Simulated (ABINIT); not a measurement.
# Mo: vibrational entropy S against temperature, fitted and tested on a withheld row

System: Mo, 1 Mo in the cell, space group Im-3m. Cell as run: a = 2.738, b = 2.738, c = 2.738 Å, angles 109.5, 109.5, 109.5°, 1 atoms. From the study “Mo (Im-3m): electron-phonon coupling”.

Method: DFT PBE, scalar-relativistic, plane waves, PseudoDojo norm-conserving pseudopotentials (ABINIT 10.8.3). Settings shared by all rows: cutoff 36 Ha, 12×12×12 k-mesh, nonlocal form Legendre, Gaussian occupations, smearing width 0.01 Ha, 4×4×4 q-mesh, DOS mesh 20×20×20. The base run prints -0.57 GPa, mostly the error of a finite basis; the relaxation, with a smoothed and higher cutoff, had brought the cell to rest. These are harmonic frequencies at zero temperature: anharmonic shifts and linewidths and thermal expansion are left out.

Harmonic thermodynamic functions per atom, summed over the density of states scaled to three modes an atom; melting is ignored.

Computed values, one withheld:

```
temperature (K)  vibrational entropy S (J/mol-atom/K)
              0                                  0.00
             50                                  1.22
            100                                  7.23
            200                                 19.75
            300                                 28.81
            400                                 35.60
            500                                 40.99
            600                                 45.44
            700                                     ?
            800                                 52.52
            900                                 55.43
           1000                                 58.04
```

Q: Fit the rows given and predict the vibrational entropy S at temperature = 700 K.

**Law.** At high temperature the harmonic entropy is S = 3R [ln(T/θ₀) + 1] + b/T², with kθ₀ the geometric mean of ħω, so S − 3R ln T is a straight line in 1/T² (3R = 24.943 J/(mol K), T in K). Only rows from 300 K up are used. In symbols, S − 3R ln T = c0 + c1 (10⁴/T²), with vibrational entropy S in J/mol-atom/K.

**Fit.** Least squares on 7 rows: the means are 0.0399084 for 10⁴/T² and -114.026 for S − 3R ln T; the sums about the means are Sxx = 0.00797109 and Sxy = 0.0631211. So c1 = Sxy/Sxx = 7.9188 and c0 = -114.026 − c1 × 0.0399084 = -114.342.

```
temperature (K)    10⁴/T²  S − 3R ln T  computed     fit  computed − fit
            300   0.11111    -113.4617     28.81  28.810           0.000
            400    0.0625    -113.8475     35.60  35.600           0.000
            500      0.04    -114.0235     40.99  40.988           0.002
            600  0.027778    -114.1212     45.44  45.439           0.001
            800  0.015625    -114.2169     52.52  52.519           0.001
            900  0.012346    -114.2449     55.43  55.431          -0.001
           1000      0.01    -114.2629     58.04  58.040           0.000
```

The intercept is 3R (1 − ln θ₀), so θ₀ = exp(1 − c0/3R) = 266 K, or 185 cm⁻¹.

**Prediction.** At temperature = 700 K, 10⁴/T² = 0.020408, the fit gives S − 3R ln T = -114.1804, so the law predicts 49.226 J/mol-atom/K. The computed value is 49.22 J/mol-atom/K, within one unit of its last digit of the prediction. The row lies between fitted rows, so this is an interpolation.

Measured cost of this study's runs, whether or not they are used above (ABINIT, PBE, Mo, 1 atom, k-mesh 12×12×12, cutoff 36 Ha), on shared hosts:

| run | q-mesh | hardware | wall time |
| --- | --- | --- | --- |
| single point | – | 8 MPI ranks of Arm Neoverse V2 | 5.1 s |
| phonons by linear response | 4×4×4 | 8 MPI ranks of Arm Neoverse V2 | 13 min |
| phonon density of states | 4×4×4 | 1 thread of Arm Neoverse V2 | 0.68 s |

Each time is that of one step. Some steps read the files of earlier runs, which need not all be listed here.

[Host names and launcher messages were left out of these logs when they were recorded.]

[Logs are printed without paths, hosts, clocks, repeated set-up lines and the standing remarks that a program may print on its own settings, such as how far it seeks lower states.]

[Hosts, paths, dates, database ids (printed as entryN), source tags and the programs' standing remarks are cut or masked in the printed files.]
